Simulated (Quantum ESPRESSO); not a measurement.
# Angle-resolved view of the (100) face of fcc Al (6-atom slab), part 5 of 8

Wanted: the bands by layer, the work function or ionisation potential, and valence spectra of the (100) face of fcc Al (6-atom slab).

What experiments report for this system:
- Work function, clean Al(100): 4.41 eV (quoted literature experimental value). Quoted in “Microstructure, Corrosion and Mechanical Properties of TiC Particles/Al-5Mg Composite Fillers for Tungsten Arc Welding of 5083 Aluminum Alloy”, 2019, pmc:6766326.
- Band energy, surface-state band bottom at Gamma-bar, energy below Fermi level: 2.76 eV (angle-resolved UPS (He I); sputtered and annealed clean single-crystal surface; Band bottom from a parabolic fit to the photoemission dispersion; Table II credits the experimental values to ref. 10). Quoted in “Theoretical analysis of the electronic structure of the stable and metastable c(2x2) phases of Na on Al(001): Comparison with angle-resolved ultra-violet photoemission spectra”, 1998, arxiv:cond-mat/9808012.

Quantum ESPRESSO 7.5; DFT, PBEsol, plane waves, ultrasoft GBRV pseudopotentials, scalar-relativistic.

So far, work function, upper face (eV): step 5 (planar potential and vacuum level) 4.33.

## Step 6: Projected DOS and spectra (continued)

Shapes are the site's partial DOS without matrix elements, which overweights lines from ligand s bands. The intensity by emission energy less the core level's binding energy, zero at the Fermi level; read off at these points; values in % of the unpolarised maximum:

```
emission energy less the core level's binding energy (eV)  Al K-beta  Al K-beta, E along x  Al K-beta, E along y  Al K-beta, E along z  Al L2,3
                                                   -11.00       6.68                  6.76                  6.76                  6.53     16.4
                                                   -10.50       11.9                  12.1                  12.1                  11.6     29.8
                                                   -10.00       18.0                  18.4                  18.4                  17.2     39.1
                                                    -9.50       24.3                  25.0                  25.0                  22.9     44.0
                                                    -9.00       30.7                  31.3                  31.3                  29.4     49.1
                                                    -8.50       36.4                  37.3                  37.3                  34.5     52.8
                                                    -8.00       41.7                  42.8                  42.8                  39.4     55.9
                                                    -7.50       47.3                  48.1                  48.1                  45.7     62.0
                                                    -7.00       51.8                  53.1                  53.1                  49.3     65.5
                                                    -6.50       55.5                  57.8                  57.8                  50.9     67.6
                                                    -6.00       59.9                  62.0                  62.0                  55.5     72.2
                                                    -5.50       65.0                  66.7                  66.7                  61.5     79.5
                                                    -5.00       68.3                  70.9                  70.9                  63.2     81.6
                                                    -4.50       71.2                  75.4                  75.4                  62.6     82.9
                                                    -4.00       74.9                  80.1                  80.1                  64.7     85.5
                                                    -3.50       80.5                  85.6                  85.6                  70.5     95.6
                                                    -3.00       86.2                  91.5                  91.5                  75.4     98.4
                                                    -2.50       91.5                  95.6                  95.6                  83.2     97.1
                                                    -2.36       93.0                  96.0                  96.0                  87.1     96.3
                                                    -2.00       96.2                  94.8                  94.8                  98.9     91.7
                                                    -1.50       99.3                  93.6                  93.6                   111     95.4
                                                    -1.26      100.0                  93.5                  93.5                   113     99.4
                                                    -1.16       99.8                  93.0                  93.0                   113    100.0
                                                    -1.00       98.6                  91.5                  91.5                   113     98.9
                                                    -0.50       86.3                  79.7                  79.7                  99.5     82.9
                                                     0.00       53.6                  50.4                  50.4                  59.9     43.5
                                                     0.50       20.3                  19.4                  19.4                  22.1     7.63
                                                     1.00       8.10                  7.78                  7.78                  8.73     1.27
```

Window up to 1.6 eV. Shell moments, by row:

```
element  shell  occupied states an atom  centre of occupied part (eV)  rms width of occupied part (eV)  centre up to the window's top (eV)  rms width up to the window's top (eV)
     Al     3s                   0.9829                        -4.686                            2.942                              -3.711                                  3.406
     Al     3p                    1.969                        -4.003                            2.725                              -2.986                                  3.136
```

The spectra weight each projected shell by its atomic cross section (Dirac–Hartree–Slater) and angular factor, for unpolarised light with the analyser at 90° from the beam. Broadening, on top of any smearing of the DOS itself: a Gaussian of 0.3 eV and a Lorentzian of 0.1 eV plus 0.05 times the binding energy (full widths), Fermi edge at 20 K. Each atom is damped by exp[−depth/(λ cos θ)], θ = 75° from the normal, λ from the universal curve. Curves are cut 10 eV under the photon energy, above any shell that the free atom's threshold puts out of reach, or at the lower edge of the window: 11.2 eV at 21.2 eV, 11.4 eV at 60 eV, 11.4 eV at 600 eV, 11.4 eV at 1486.7 eV and 11.4 eV at 9251.7 eV. Dipole terms alone, which is rough above 3 keV; no background, satellites or final-state effects.

How the area divides among the shells (%):

```
shell  21.2 eV  60 eV  600 eV  1486.7 eV  9251.7 eV
Al 3s     64.9   44.7    69.5       84.3       97.2
Al 3p     35.1   55.3    30.5       15.7        2.8
```

Cross sections used, in Mb an electron:

```
shell  21.2 eV  60 eV  600 eV  1486.7 eV  9251.7 eV
Al 3s     0.15   0.11  0.0025     3.5e-4     2.9e-6
Al 3p    0.070  0.084  6.3e-4     4.0e-5     5.9e-8
```

At the Fermi level the DOS is 2.45 states/eV a cell, and on the broadened curves Al 3p holds 68 % of the total there.

Measured cost of this study's runs, whether or not they are used above (PBEsol, Al, 6 atoms, k-mesh 18×18×1, cutoff 544.2 eV), all on 8 MPI ranks of Arm Neoverse V2, shared host:

| program | run | wall time |
| --- | --- | --- |
| Quantum ESPRESSO's pw.x | SCF | 22 s |
| Quantum ESPRESSO's projwfc.x | projections | 1 s |

Each time is that of one step. Some steps read the files of earlier runs, which need not all be listed here.

(Part 5 of 8 ends here.)

[Logs are printed without paths, hosts, clocks, repeated set-up lines and the standing remarks that a program may print on its own settings, such as how far it seeks lower states.]

[Hosts, paths, dates, database ids (printed as entryN), source tags and the programs' standing remarks are cut or masked in the printed files.]

[Maps of the electrostatic potential energy from the unnamed code leave out the sawtooth potential of an applied field or a dipole correction, so their vacuum need not be flat; work functions include it.]
